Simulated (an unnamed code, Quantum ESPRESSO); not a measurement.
## AlCo (Pm-3m): what goes wrong in a phonon run

What do faulty inputs do to a phonon run on AlCo (Pm-3m)?

Calculated with Quantum ESPRESSO 7.5; DFT PBEsol, scalar-relativistic, plane waves, PseudoDojo stringent norm-conserving pseudopotentials.

**1. The structure**

It takes space group Pm-3m (No. 221, cubic). The conventional cell has a = 2.823 Å, b = 2.823 Å, c = 2.823 Å, α = 90.00°, β = 90.00°, γ = 90.00°. Al has 8 Co at 2.44 Å nearest. Co has 8 Al at 2.44 Å nearest. Farther neighbours are not listed.

**2. Ground state**

The response is built on this ground state, so it is converged far tighter than an energy would need. Occupations are smeared.

File scf.in:

```
&CONTROL
  calculation = 'scf'
  prefix      = 'x'
  outdir      = './tmp'
  pseudo_dir  = './pseudo'
  tprnfor     = .true.
  tstress     = .true.
/
&SYSTEM
  ibrav       = 1
  celldm(1)   = 5.33506298
  nat         = 2
  ntyp        = 2
  ecutwfc     = 104.0
  occupations = 'smearing'
  smearing    = 'mv'
  degauss     = 0.02
/
&ELECTRONS
  conv_thr         = 1.0d-12
  mixing_beta      = 0.7
  electron_maxstep = 100
/
ATOMIC_SPECIES
 Al     26.9815  Al.upf
 Co     58.9332  Co.upf
ATOMIC_POSITIONS crystal
 Al     0.000000000   0.000000000   0.000000000
 Co     0.500000000   0.500000000   0.500000000
K_POINTS automatic
 12 12 12 0 0 0
```

On the command line:

```sh
> OMP_NUM_THREADS=1 mpirun -n 4 pw.x -nk 4 -in scf.in > scf.out
```

Log:

```text
[banners, grids, parts of the stress and lines that vanish by symmetry left out]
Program PWSCF v.7.5
     bravais-lattice index     =            1
     lattice parameter (alat)  =       5.3351  a.u.
[...]
kinetic-energy cutoff     =     104.0000  Ry
     charge density cutoff     =     416.0000  Ry
     scf convergence threshold =      1.0E-12
[...]
Exchange-correlation= PBESOL
                           (   1   4  10   8   0   0   0)
[...]
48 Sym. Ops., with inversion, found
[...]
number of k points=    84  Marzari-Vanderbilt smearing, width (Ry)=  0.0200
[...]
End of self-consistent calculation
[...]
the Fermi energy is    14.9766 ev
!    total energy              =    -312.35402182 Ry
[...]
convergence has been achieved in  14 iterations
[...]
atom    1 type  1   force =     0.00000000    0.00000000    0.00000000
     atom    2 type  2   force =     0.00000000    0.00000000    0.00000000
     Total force =     0.000000     Total SCF correction =     0.000000
[...]
total   stress  (Ry/bohr**3)                   (kbar)     P=        0.08
[...]
XML data file, charge density, pseudopotentials, collected wavefunctions

   JOB DONE.
```

It took 14 s on 4 MPI ranks of Arm Neoverse V2, shared host; 54 s of CPU time.

Read from the output:

```
volume per atom   : 11.25 Å³
pressure          : 0.008 GPa
gap on the k-mesh : 0 eV
```

The cell stands at 0.008 GPa, close enough for phonons.

**3. Linear response at Γ**

At q = 0 one unit cell holds all displacements; symmetry groups them into irreducible representations that are solved one by one. With smeared occupations no response to a homogeneous field can be asked.

File ph.in:

```
phonons
&INPUTPH
  prefix       = 'x'
  outdir       = './tmp'
  fildyn       = 'g.dyn'
  tr2_ph       = 1.0d-18
  alpha_mix(1) = 0.4
  nmix_ph      = 8
/
0.000000000000 0.000000000000 0.000000000000
```

On the command line:

```sh
> OMP_NUM_THREADS=1 mpirun -n 4 ph.x -nk 4 -in ph.in > ph.out
```

Log:

```text
[banners, grids, parts of the stress and lines that vanish by symmetry left out]
[banner, memory and clock lines left out]
Program PHONON v.7.5

     ./tmp/x.save/

     IMPORTANT: XC functional enforced from input :
     Exchange-correlation= PBESOL
                           (   1   4  10   8   0   0   0)
     Any further DFT definition will be discarded
     Please, verify this is what you really want

     G-vector sticks info

     Reading collected, re-writing distributed wavefunctions in ./tmp/

     Number and degeneracy of irreps per q-point
       N         xq(1)         xq(2)         xq(3)   N irreps
       1   0.000000000   0.000000000   0.000000000       2
        3   3

     Calculation of q =    0.0000000   0.0000000   0.0000000

     phonons

     bravais-lattice index     =            1
     lattice parameter (alat)  =       5.3351  a.u.
     unit-cell volume          =     151.8513 (a.u.)^3
     number of atoms/cell      =            2
     number of atomic types    =            2
     kinetic-energy cut-off    =     104.0000  Ry
     charge density cut-off    =     416.0000  Ry
     convergence threshold     =      1.0E-18
     beta                      =       0.4000
     number of iterations used =            8
     Exchange-correlation= PBESOL
                           (   1   4  10   8   0   0   0)

     celldm(1)=    5.33506  celldm(2)=    0.00000  celldm(3)=    0.00000
     celldm(4)=    0.00000  celldm(5)=    0.00000  celldm(6)=    0.00000

     crystal axes: (cart. coord. in units of alat)
               a(1) = (  1.0000  0.0000  0.0000 )
               a(2) = (  0.0000  1.0000  0.0000 )
               a(3) = (  0.0000  0.0000  1.0000 )

     reciprocal axes: (cart. coord. in units 2 pi/alat)
               b(1) = (  1.0000  0.0000  0.0000 )
               b(2) = (  0.0000  1.0000  0.0000 )
               b(3) = (  0.0000  0.0000  1.0000 )

     Atoms inside the unit cell:

     Cartesian axes

     site n.  atom      mass           positions (alat units)
        1  Al     26.9815   tau(    1) = (    0.00000    0.00000    0.00000  )
        2  Co     58.9332   tau(    2) = (    0.50000    0.50000    0.50000  )

     Computing dynamical matrix for
                    q = (   0.0000000   0.0000000   0.0000000 )

     49 Sym.Ops. (with q -> -q+G )

     G cutoff =  299.9250  (  21823 G-vectors)     FFT grid: ( 36, 36, 36)

     number of k points=    84  Marzari-Vanderbilt smearing, width (Ry)=  0.0200
                       cart. coord. in units 2pi/alat
        k(    1) = (   0.0000000   0.0000000   0.0000000), wk =   0.0011574
        k(    2) = (   0.0000000   0.0000000   0.0833333), wk =   0.0069444
        k(    3) = (   0.0000000   0.0000000   0.1666667), wk =   0.0069444
        [... further k-points left out ...]

     PseudoPot. # 1 for Al read from file:
     ./pseudo/Al.upf
     Pseudo is Norm-conserving + core correction, Zval =  3.0
     Using radial grid of 1876 points,  6 beta functions with:
                l(1) =   0
                l(2) =   0
                l(3) =   1
                l(4) =   1
                l(5) =   2
                l(6) =   2

     PseudoPot. # 2 for Co read from file:
     ./pseudo/Co.upf
     Pseudo is Norm-conserving + core correction, Zval = 17.0
     Using radial grid of 1388 points,  6 beta functions with:
                l(1) =   0
                l(2) =   0
                l(3) =   1
                l(4) =   1
                l(5) =   2
                l(6) =   2

     Mode symmetry, O_h (m-3m)  point group:

     Atomic displacements:
     There are    2 irreducible representations

     Representation     1      3 modes -  To be done

     Representation     2      3 modes -  To be done

     Alpha used in Ewald sum =   2.8000

     Representation #   1 modes #   1   2   3

     Self-consistent Calculation
      iter #   1   av.it.:  12.0
      thresh= 1.000E-02 alpha_mix =  0.400 |ddv_scf|^2 =  1.831E-05
      iter #   2   av.it.:  15.3
      thresh= 4.279E-04 alpha_mix =  0.400 |ddv_scf|^2 =  1.353E-06
      iter #   3   av.it.:  15.9
      thresh= 1.163E-04 alpha_mix =  0.400 |ddv_scf|^2 =  3.146E-08
      iter #   4   av.it.:  16.3
      thresh= 1.774E-05 alpha_mix =  0.400 |ddv_scf|^2 =  1.879E-10
      iter #   5   av.it.:  16.8
      thresh= 1.371E-06 alpha_mix =  0.400 |ddv_scf|^2 =  2.319E-11
      iter #   6   av.it.:  16.8
      thresh= 4.815E-07 alpha_mix =  0.400 |ddv_scf|^2 =  1.485E-12
      iter #   7   av.it.:  17.0
      thresh= 1.219E-07 alpha_mix =  0.400 |ddv_scf|^2 =  3.838E-15
      iter #   8   av.it.:  15.4
      thresh= 6.195E-09 alpha_mix =  0.400 |ddv_scf|^2 =  5.840E-16
      iter #   9   av.it.:  15.6
      thresh= 2.417E-09 alpha_mix =  0.400 |ddv_scf|^2 =  6.652E-19

     End of self-consistent calculation

     Convergence has been achieved

     Representation #   2 modes #   4   5   6

     Self-consistent Calculation
      iter #   1   av.it.:   6.2
      thresh= 1.000E-02 alpha_mix =  0.400 |ddv_scf|^2 =  9.387E-09
      iter #   2   av.it.:  15.3
      thresh= 9.689E-06 alpha_mix =  0.400 |ddv_scf|^2 =  1.371E-09
      iter #   3   av.it.:  15.6
      thresh= 3.702E-06 alpha_mix =  0.400 |ddv_scf|^2 =  1.353E-10
      iter #   4   av.it.:  15.2
      thresh= 1.163E-06 alpha_mix =  0.400 |ddv_scf|^2 =  4.002E-13
      iter #   5   av.it.:  16.7
      thresh= 6.326E-08 alpha_mix =  0.400 |ddv_scf|^2 =  6.134E-14
      iter #   6   av.it.:  16.6
      thresh= 2.477E-08 alpha_mix =  0.400 |ddv_scf|^2 =  2.155E-15
      iter #   7   av.it.:  16.6
      thresh= 4.642E-09 alpha_mix =  0.400 |ddv_scf|^2 =  4.355E-17
      iter #   8   av.it.:  16.3
      thresh= 6.599E-10 alpha_mix =  0.400 |ddv_scf|^2 =  2.288E-18
      iter #   9   av.it.:  16.3
      thresh= 1.513E-10 alpha_mix =  0.400 |ddv_scf|^2 =  8.753E-21

     End of self-consistent calculation

     Convergence has been achieved

     Number of q in the star =    1
     List of q in the star:
          1   0.000000000   0.000000000   0.000000000

     Diagonalizing the dynamical matrix

     q = (    0.000000000   0.000000000   0.000000000 )

 **************************************************************************
     freq (    1) =      -0.807494 [THz] =     -26.935117 [cm-1]
     freq (    2) =      -0.807494 [THz] =     -26.935117 [cm-1]
     freq (    3) =      -0.807494 [THz] =     -26.935117 [cm-1]
     freq (    4) =      10.210171 [THz] =     340.574635 [cm-1]
     freq (    5) =      10.210171 [THz] =     340.574635 [cm-1]
     freq (    6) =      10.210171 [THz] =     340.574635 [cm-1]
 **************************************************************************

     Mode symmetry, O_h (m-3m)  point group:

     freq (   1-   3) =        -26.9  [cm-1]   --> T_1u G_15  G_4- I
     freq (   4-   6) =        340.6  [cm-1]   --> T_1u G_15  G_4- I
```

Elapsed: 2.8 min, on 4 MPI ranks; 11 min of CPU time.

Read from the output:

- largest acoustic frequency at the zone centre before the sum rule: -26.94 cm⁻¹
- highest optical zone-centre mode (no LO-TO term): 340.6 cm⁻¹
- lowest optical zone-centre mode: 340.6 cm⁻¹

The acoustic modes at Γ come out as far as 26.9 cm⁻¹ from zero, where they should vanish, a sizeable error of basis and grid or of the response kernel of this functional.

**4. Ground state: a smearing far too narrow for the mesh**

scf.in, as its differences from that of step 2:

```diff
@@ -16,8 +16,8 @@
   smearing    = 'mv'
-  degauss     = 0.02
+  degauss     = 5.0d-04
 /
 &ELECTRONS
-  conv_thr         = 1.0d-12
+  conv_thr         = 1.0d-10
   mixing_beta      = 0.7
-  electron_maxstep = 100
+  electron_maxstep = 60
 /
```

On the command line:

```sh
> OMP_NUM_THREADS=1 mpirun -n 4 pw.x -nk 4 -in scf.in > scf.out
```

Log:

```text
[banners, grids, parts of the stress and lines that vanish by symmetry left out]
[banner, memory and clock lines left out]
Program PWSCF v.7.5

[...]
kinetic-energy cutoff     =     104.0000  Ry
     charge density cutoff     =     416.0000  Ry
     scf convergence threshold =      1.0E-10
[...]
Exchange-correlation= PBESOL
                           (   1   4  10   8   0   0   0)
[...]
48 Sym. Ops., with inversion, found
[...]
number of k points=    84  Marzari-Vanderbilt smearing, width (Ry)=  0.0005
[...]
End of self-consistent calculation
[...]
the Fermi energy is    15.0345 ev
[...]
!    total energy              =    -312.35370572 Ry
[...]
convergence has been achieved in  12 iterations
[...]
atom    1 type  1   force =     0.00000000    0.00000000    0.00000000
     atom    2 type  2   force =     0.00000000    0.00000000    0.00000000
     Total force =     0.000000     Total SCF correction =     0.000000
[...]
total   stress  (Ry/bohr**3)                   (kbar)     P=       -0.10
[...]
XML data file, charge density, pseudopotentials, collected wavefunctions
```

The job ended after 12 s (4 MPI ranks).

The run ended normally, but on settings that are not sound.

The fault: a smearing far too narrow for the mesh; the pressure is -0.01 GPa against 0.008 GPa in the sound run.

With so few points the Fermi surface is sampled by chance; width and mesh have to be chosen together.

**5. Zone-centre response: a smearing far too narrow for the mesh**

The response is run on the faulty ground state of the step before.

It starts from a fresh copy of the ground state of step 4.

File ph.in:

```
phonons
&INPUTPH
  prefix       = 'x'
  outdir       = './tmp'
  fildyn       = 'b.dyn'
  tr2_ph       = 1.0d-18
  alpha_mix(1) = 0.4
  nmix_ph      = 8
  niter_ph     = 50
/
0.000000000000 0.000000000000 0.000000000000
```

On the command line:

```sh
> OMP_NUM_THREADS=1 mpirun -n 4 ph.x -nk 4 -in ph.in > ph.out
```

Log:

```text
[banners, grids, parts of the stress and lines that vanish by symmetry left out]
[banner, memory and clock lines left out]
Program PHONON v.7.5

     ./tmp/x.save/

     IMPORTANT: XC functional enforced from input :
     Exchange-correlation= PBESOL
                           (   1   4  10   8   0   0   0)
     Any further DFT definition will be discarded
     Please, verify this is what you really want

     G-vector sticks info

     Reading collected, re-writing distributed wavefunctions in ./tmp/

     Number and degeneracy of irreps per q-point
       N         xq(1)         xq(2)         xq(3)   N irreps
       1   0.000000000   0.000000000   0.000000000       2
        3   3

     Calculation of q =    0.0000000   0.0000000   0.0000000

     phonons

     bravais-lattice index     =            1
     lattice parameter (alat)  =       5.3351  a.u.
     unit-cell volume          =     151.8513 (a.u.)^3
     number of atoms/cell      =            2
     number of atomic types    =            2
     kinetic-energy cut-off    =     104.0000  Ry
     charge density cut-off    =     416.0000  Ry
     convergence threshold     =      1.0E-18
     beta                      =       0.4000
     number of iterations used =            8
     Exchange-correlation= PBESOL
                           (   1   4  10   8   0   0   0)

     celldm(1)=    5.33506  celldm(2)=    0.00000  celldm(3)=    0.00000
     celldm(4)=    0.00000  celldm(5)=    0.00000  celldm(6)=    0.00000

     crystal axes: (cart. coord. in units of alat)
               a(1) = (  1.0000  0.0000  0.0000 )
               a(2) = (  0.0000  1.0000  0.0000 )
               a(3) = (  0.0000  0.0000  1.0000 )

     reciprocal axes: (cart. coord. in units 2 pi/alat)
               b(1) = (  1.0000  0.0000  0.0000 )
               b(2) = (  0.0000  1.0000  0.0000 )
               b(3) = (  0.0000  0.0000  1.0000 )

     Atoms inside the unit cell:

     Cartesian axes

     site n.  atom      mass           positions (alat units)
        1  Al     26.9815   tau(    1) = (    0.00000    0.00000    0.00000  )
        2  Co     58.9332   tau(    2) = (    0.50000    0.50000    0.50000  )

     Computing dynamical matrix for
                    q = (   0.0000000   0.0000000   0.0000000 )

     49 Sym.Ops. (with q -> -q+G )

     G cutoff =  299.9250  (  21823 G-vectors)     FFT grid: ( 36, 36, 36)

     number of k points=    84  Marzari-Vanderbilt smearing, width (Ry)=  0.0005
                       cart. coord. in units 2pi/alat
        k(    1) = (   0.0000000   0.0000000   0.0000000), wk =   0.0011574
        k(    2) = (   0.0000000   0.0000000   0.0833333), wk =   0.0069444
        k(    3) = (   0.0000000   0.0000000   0.1666667), wk =   0.0069444
        [... further k-points left out ...]

     PseudoPot. # 1 for Al read from file:
     ./pseudo/Al.upf
     Pseudo is Norm-conserving + core correction, Zval =  3.0
     Using radial grid of 1876 points,  6 beta functions with:
                l(1) =   0
                l(2) =   0
                l(3) =   1
                l(4) =   1
                l(5) =   2
                l(6) =   2

     PseudoPot. # 2 for Co read from file:
     ./pseudo/Co.upf
     Pseudo is Norm-conserving + core correction, Zval = 17.0
     Using radial grid of 1388 points,  6 beta functions with:
                l(1) =   0
                l(2) =   0
                l(3) =   1
                l(4) =   1
                l(5) =   2
                l(6) =   2

     Mode symmetry, O_h (m-3m)  point group:

     Atomic displacements:
     There are    2 irreducible representations

     Representation     1      3 modes -  To be done

     Representation     2      3 modes -  To be done

     Alpha used in Ewald sum =   2.8000

     Representation #   1 modes #   1   2   3

     Self-consistent Calculation
      iter #   1   av.it.:  12.9
      thresh= 1.000E-02 alpha_mix =  0.400 |ddv_scf|^2 =  1.830E-05
      iter #   2   av.it.:  16.2
      thresh= 4.277E-04 alpha_mix =  0.400 |ddv_scf|^2 =  1.354E-06
      iter #   3   av.it.:  16.7
      thresh= 1.164E-04 alpha_mix =  0.400 |ddv_scf|^2 =  3.139E-08
      iter #   4   av.it.:  17.1
      thresh= 1.772E-05 alpha_mix =  0.400 |ddv_scf|^2 =  1.869E-10
      iter #   5   av.it.:  17.7
      thresh= 1.367E-06 alpha_mix =  0.400 |ddv_scf|^2 =  2.320E-11
      iter #   6   av.it.:  17.6
      thresh= 4.816E-07 alpha_mix =  0.400 |ddv_scf|^2 =  1.476E-12
      iter #   7   av.it.:  17.8
      thresh= 1.215E-07 alpha_mix =  0.400 |ddv_scf|^2 =  3.818E-15
      iter #   8   av.it.:  16.1
      thresh= 6.179E-09 alpha_mix =  0.400 |ddv_scf|^2 =  5.845E-16
      iter #   9   av.it.:  16.5
      thresh= 2.418E-09 alpha_mix =  0.400 |ddv_scf|^2 =  6.637E-19

     End of self-consistent calculation

     Convergence has been achieved

     Representation #   2 modes #   4   5   6

     Self-consistent Calculation
      iter #   1   av.it.:   6.7
      thresh= 1.000E-02 alpha_mix =  0.400 |ddv_scf|^2 =  9.357E-09
      iter #   2   av.it.:  16.0
      thresh= 9.673E-06 alpha_mix =  0.400 |ddv_scf|^2 =  1.373E-09
      iter #   3   av.it.:  16.4
      thresh= 3.705E-06 alpha_mix =  0.400 |ddv_scf|^2 =  1.345E-10
      iter #   4   av.it.:  16.1
      thresh= 1.160E-06 alpha_mix =  0.400 |ddv_scf|^2 =  4.192E-13
      iter #   5   av.it.:  17.2
      thresh= 6.475E-08 alpha_mix =  0.400 |ddv_scf|^2 =  6.688E-14
      iter #   6   av.it.:  17.5
      thresh= 2.586E-08 alpha_mix =  0.400 |ddv_scf|^2 =  2.836E-15
      iter #   7   av.it.:  17.4
      thresh= 5.326E-09 alpha_mix =  0.400 |ddv_scf|^2 =  4.666E-17
      iter #   8   av.it.:  17.0
      thresh= 6.831E-10 alpha_mix =  0.400 |ddv_scf|^2 =  2.913E-18
      iter #   9   av.it.:  17.3
      thresh= 1.707E-10 alpha_mix =  0.400 |ddv_scf|^2 =  8.716E-21

     End of self-consistent calculation

     Convergence has been achieved

     Number of q in the star =    1
     List of q in the star:
          1   0.000000000   0.000000000   0.000000000

     Diagonalizing the dynamical matrix

     q = (    0.000000000   0.000000000   0.000000000 )

 **************************************************************************
     freq (    1) =      -0.780309 [THz] =     -26.028301 [cm-1]
     freq (    2) =      -0.780309 [THz] =     -26.028301 [cm-1]
     freq (    3) =      -0.780309 [THz] =     -26.028301 [cm-1]
     freq (    4) =      10.210755 [THz] =     340.594122 [cm-1]
     freq (    5) =      10.210755 [THz] =     340.594122 [cm-1]
     freq (    6) =      10.210755 [THz] =     340.594122 [cm-1]
 **************************************************************************

     Mode symmetry, O_h (m-3m)  point group:

     freq (   1-   3) =        -26.0  [cm-1]   --> T_1u G_15  G_4- I
     freq (   4-   6) =        340.6  [cm-1]   --> T_1u G_15  G_4- I
```

Elapsed: 2.8 min, on 4 MPI ranks.

The run ended normally, but on settings that are not sound.

The fault: a smearing far too narrow for the mesh; here no optical mode moves by more than 0.1 cm⁻¹.

**6. What came out**

| Property | Result |
| --- | --- |
| A smearing far too narrow for the mesh (pw.x) | ran to the end; the pressure is -0.01 GPa against 0.008 GPa in the sound run |
| A smearing far too narrow for the mesh (ph.x) | ran to the end; here no optical mode moves by more than 0.1 cm⁻¹ |

In words: For this crystal a smearing far too narrow for the mesh did no harm to the frequencies.

[Host names and launcher messages were left out of these logs when they were recorded.]

[Logs are printed without paths, hosts, clocks, repeated set-up lines and the standing remarks that a program may print on its own settings, such as how far it seeks lower states.]

[Hosts, paths, dates, database ids (printed as entryN), source tags and the programs' standing remarks are cut or masked in the printed files.]
